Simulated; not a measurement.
# From PBE to G0W0: MoSeS (2H monolayer (Janus))

Wanted: the fundamental gap of MoSeS (2H monolayer (Janus)) with a many-body correction, and what it costs.

Program: an electronic-structure code. Level of theory: PBE, then G0W0 on it, plane waves, PAW. Results are calculated unless marked as measured.

**Experimental background.**

- Gap 1.755 eV: optical gap, A-exciton transition energy from PL; photoluminescence; 77 K; monolayer (exfoliated MoSe2 monolayer thermally sulfurized at 800 C) on SiO2/Si (“Lifetime of Excitons in Janus Monolayer MoSSe Prepared from Exfoliated MoSe2”, 2021, arxiv:2112.11211).

Most raw output is cut from this account.

## 1. The structure

The cell holds 3 atoms: 1 Mo, 1 S and 1 Se. Its edges and angles: a = 3.252 Å, b = 3.252 Å, c = 29.700 Å, α = 90.0°, β = 90.0°, γ = 120.0°. Vacuum lies along c.

The structure was relaxed with PBE. The runs that relaxed it are not among those shown. The Coulomb interaction is cut off across the vacuum.

## 2. Bands along the symmetry lines

Levels along a band path, at the cheap level, show where the edges lie and whether the meshes to come will hold them.

This step: DFT, PBE, plane waves, PAW; PAW set soft_1.

input.yaml reads:

```yaml
crystal:
  lattice:
    - [3.2515925541, 0.0, 0.0]
    - [-1.625796277, 2.8159617546, 0.0]
    - [0.0, 0.0, 29.7]
  atoms:
    - { symbol: Mo, position: [0.3333333333, 0.6666666667, 0.5029576217] }
    - { symbol: S, position: [0.6666666667, 0.3333333333, 0.554386657] }
    - { symbol: Se, position: [0.6666666667, 0.3333333333, 0.445613343] }
  periodic: [true, true, false]
kpoints:
  mp_grid: { grid: [6, 6, 1] }
  band_path:
    path:
      - [0, 0, 0]
      - [0.5, 0, 0]
      - [0.3333333333333, 0.3333333333333, 0]
      - [0, 0, 0]
    npoints: 10
hamiltonian:
  xc: pbe
  pseudopotentials: { kind: paw, paw: { folder: soft_1 } }
scf:
  occupations: { method: fermi_dirac, width: 0.02 }
  n_extra_bands: 5
output:
  eigenvalues: true
  write_density: true
  write_potential: true
  elf: true
  volumetric_format: npy
```

Started as:

```bash
$ dft run input.yaml --threads 4 --pin off --max-ram 17510MiB --backend cpu --events-out ev --progress --plain --runs-dir out
```

Elapsed: 4.6 s, on 4 threads of Arm Neoverse V1, shared host; peak memory 0.52 GiB.

This step gave:

```yaml
filled_bands: 18
gap: 1.550 eV
valence_top_at: Γ
conduction_bottom_at: K
least_direct_gap: 1.563 eV
cell_height: 29.70 Å
thickness_between_outer_atoms: 3.231 Å
ionisation_potential_top_face: 6.021 eV
electron_affinity_top_face: 4.472 eV
```

The gap is indirect, with the least direct gap 0.014 eV higher.

Electronic bands along the path, in eV, zero at the top of the highest nominally filled band:

```
  point  band 15  band 16  band 17  band 18  band 19  band 20  band 21  band 22
      Γ    -1.89    -1.20    -1.20     0.00     2.80     2.80     3.12     3.12
halfway    -2.38    -1.45    -1.40    -0.64     1.93     2.32     2.81     3.72
      M    -2.96    -1.86    -0.77    -0.61     2.06     2.48     3.67     4.16
halfway    -3.03    -2.28    -1.86    -0.25     1.95     2.78     3.32     4.13
      K    -3.45    -2.87    -2.09    -0.01     1.55     2.84     3.30     4.58
halfway    -3.01    -1.79    -1.15    -0.59     1.73     2.30     2.61     4.00
      Γ    -1.89    -1.20    -1.20     0.00     2.80     2.80     3.12     3.12
```

Valence density in the ca plane at fractional y = 0.333, with atoms of S and Se within 0.2 Å of it. It is the smooth field of the valence electrons, not physical close to the nuclei.

Values in e/Å³, 5 rows by 16 columns, each cell a mean:
```
 0  0  0  0  0  0  0  3  0  0  1  0  0  0  0  0
 0  0  0  0  0  0  1 22  1  1  1  1  0  0  0  0
 0  0  0  0  0  0  1  3  0  0  1  0  0  0  0  0
 0  0  0  0  0  0  0  0  0  0  0  0  0  0  0  0
 0  0  0  0  0  0  0  0  0  0  0  0  0  0  0  0
```
Columns run along c (16.0 Å, from fractional 0.20 to 0.74 of the cell), rows up along a (3.3 Å). Atoms in or near the plane, at fractional coordinates: S at (0.55, 0.67), Se at (0.45, 0.67).

ELF in the ca plane at fractional y = 0.333, with atoms of S and Se within 0.2 Å of it. It is the smooth field of the valence electrons, not physical close to the nuclei.

Ten even steps from '0' (0.00) to '9' (0.94), each cell a mean:
```
00000000013578877752126888886410000000000000
00000000125899744663247635998741000000000000
00000000136899721563247402999742000000000000
00000000025799855763247746998631000000000000
00000000012578877752125888876310000000000000
00000000000123455422322454321000000000000000
00000000000000122212321121000000000000000000
00000000000124555422222455431000000000000000
```
Columns run along c (16.0 Å, from fractional 0.26 to 0.80 of the cell), rows up along a (3.3 Å). Atoms in or near the plane, at fractional coordinates: S at (0.55, 0.67), Se at (0.45, 0.67).

## 3. One-shot GW

Now the one-shot GW correction: screening in the RPA, then the self-energy of the levels asked for. This step takes PAW set soft_1 files.

This step: G0W0 on PBE, plane waves, PAW; PAW set soft_1.

input.yaml, the sections that differ from step 2:

```yaml
kpoints:
  mp_grid: { grid: [6, 6, 1] }
scf:
  occupations: { method: fixed }
  convergence: { dr2_threshold: 1.0e-10 }
gw:
  n_empty_bands: 527
  ecut_chi: 90.0
  qp_bands: [v2, c2]
  qp_kpoints: band_edges
  screening: { model: contour_deformation }
# crystal, hamiltonian: as in step 2
# output: removed
```

Wall time 6 min (4 threads); peak memory 5.1 GiB.

Numbers from this step:

```
bands summed                                 : 545
plane waves in the screening matrix          : 567
q-points in the mesh                         : 36
G0W0 gap on the mesh                         : 2.254 eV
k of the valence top                         : 0.3333, 0.3333, 0
k of the conduction bottom                   : 0.3333, 0.3333, 0
starting gap on the mesh                     : 1.550 eV
Z at the valence top                         : 0.7086
Z at the conduction bottom                   : 0.7030
least direct G0W0 gap on the computed points : 2.254 eV
```

The gap on the mesh goes from 1.55 eV to 2.25 eV, a correction of +0.70 eV. Between the two edge states, bare exchange in place of the xc potential would open the gap by 4.77 eV, and correlation takes back 4.08 eV.

Limits: finite bands, cutoff and mesh; coarse mesh for a sheet; no spin-orbit coupling. v1 is the top filled band, c1 the lowest empty one. Levels before and after the correction, in eV, zero at the valence-band top of each column:

```
           conduction bottom  valence top
Kohn-Sham               1.55         0.00
     G0W0               2.25         0.00
```

```
                        level  occupation  energy (eV)
Kohn-Sham  (0.333 0.333 0) v2           2       -2.090
Kohn-Sham  (0.333 0.333 0) v1           2       -0.014
Kohn-Sham  (0.333 0.333 0) c1           0        1.550
Kohn-Sham  (0.333 0.333 0) c2           0        2.838
     G0W0  (0.333 0.333 0) v2           2       -2.374
     G0W0  (0.333 0.333 0) v1           2        0.000
     G0W0  (0.333 0.333 0) c1           0        2.254
     G0W0  (0.333 0.333 0) c2           0        3.505
```

The parts of the quasiparticle energy at the two band edges (eV; QP = start + Σx + Σc − Vxc):

```
 run               edge  start      Σx     Σc     Vxc     Z     QP
G0W0        valence top  -5.66  -19.10   0.36  -18.71  0.71  -5.69
G0W0  conduction bottom  -4.09  -16.00  -3.72  -20.38  0.70  -3.44
```

## 4. Spin-orbit coupling

Spin-orbit coupling can split or shift the edges; a non-collinear run measures by how much.

This step: DFT, PBE with spin-orbit coupling, plane waves, PAW; PAW set soft_1.

input.yaml reads:

```yaml
crystal:
  lattice:
    - [3.2515925541, 0.0, 0.0]
    - [-1.625796277, 2.8159617546, 0.0]
    - [0.0, 0.0, 29.7]
  atoms:
    - { symbol: Mo, position: [0.3333333333, 0.6666666667, 0.5029576217] }
    - { symbol: S, position: [0.6666666667, 0.3333333333, 0.554386657] }
    - { symbol: Se, position: [0.6666666667, 0.3333333333, 0.445613343] }
  periodic: [true, true, false]
kpoints:
  mp_grid: { grid: [9, 9, 1] }
  band_path:
    path:
      - [0, 0, 0]
      - [0.5, 0, 0]
      - [0.3333333333333, 0.3333333333333, 0]
      - [0, 0, 0]
    npoints: 10
hamiltonian:
  xc: pbe
  pseudopotentials: { kind: paw_fr, paw: { folder: soft_1 } }
scf:
  occupations: { method: fixed }
  n_extra_bands: 10
magnetization:
  noncollinear: true
  spin_orbit: true
output:
  eigenvalues: true
```

The job ended after 30 s (4 threads; peak memory 1.3 GiB).

This step gave:

* filled bands: 36
* gap: 1.470 eV
* valence top at: K
* conduction bottom at: K
* least direct gap: 1.470 eV
* cell height: 29.70 Å
* thickness between outer atoms: 3.231 Å
* ionisation potential (top face): 5.950 eV
* electron affinity (top face): 4.480 eV

The gap stands −0.08 eV against PBE, and the valence top moves to (0.333, 0.333, 0.000).

With spin-orbit coupling the PBE gap goes from 1.550 eV to 1.470 eV, a change of −0.080 eV, read at the same corners and edge points and on the mesh. Added to the G0W0 gap, 2.254 eV, it gives 2.174 eV.

## 5. Summary of results

```json
{
  "PBE gap": "1.55 eV, indirect (only 14 meV under the direct gap)",
  "G0W0 gap on the mesh": "2.25 eV, from k = (0.333, 0.333, 0.000) to k = (0.333, 0.333, 0.000)",
  "with the spin-orbit change": "2.17 eV",
  "GW settings": "6×6×1 mesh, 527 empty bands, screening to 90 eV, PAW set soft_1 files",
  "known limits": "not at the basis limit; coarse mesh for a sheet"
}
```

What this shows: The correction moves the gap on the mesh from 1.55 eV to 2.25 eV (+0.70 eV). The two states that bound the G0W0 gap shift by −0.04 and +0.65 eV on the run's own scale; in a sheet such absolute shifts are far from their band limit. Z is 0.71 and 0.70 at the edges, as usual for well-defined quasiparticles. The GW step took 6 min, about 79 times the 4.6 s of the PBE step. The run is at finite bands, cutoff and mesh; with a second rung (263 bands and 54 eV gave 2.25 eV, 545 bands and 90 eV 2.25 eV), a line in one over the bands estimates the limit at 2.26 eV on this mesh. Against experiment, by G0W0@PBE with the spin-orbit change: the direct gap of 2.16 eV lies +0.41 eV from the measured 1.755 eV (exciton, 77 K, on SiO2/Si, 2021). An exciton line or allowed optical edge lies below the quasiparticle gap by the binding energy; a forbidden edge can push the onset above it. The computed sheet is free-standing; a substrate or cover screens it further and lowers both gap and binding, while the exciton line moves little. The step to the limit would move the fundamental gap by +0.004 eV. The calculation has static nuclei and no excitons; a measured gap holds zero-point and thermal motion, which mostly lowers it. The coupling also moves a band edge to another k point, so its change of the gap does not carry over to G0W0 exactly. The mesh in the plane is coarse for a sheet; gap and any exciton binding can still move on denser ones.

[Paths, hosts, dates, memory and timing lines, banners, echoed tables and standing remarks are left out of the program output.]

[Logs are printed without paths, hosts, clocks, repeated set-up lines and the standing remarks that a program may print on its own settings, such as how far it seeks lower states.]

[Runs of the session that timed out or met a known fault of the program may be left out.]

[Cells called generated may have been cut or substituted from an entry of the Crystallography Open Database or the Materials Project.]

[Hosts, paths, dates, database ids (printed as entryN), source tags and the programs' standing remarks are cut or masked in the printed files.]
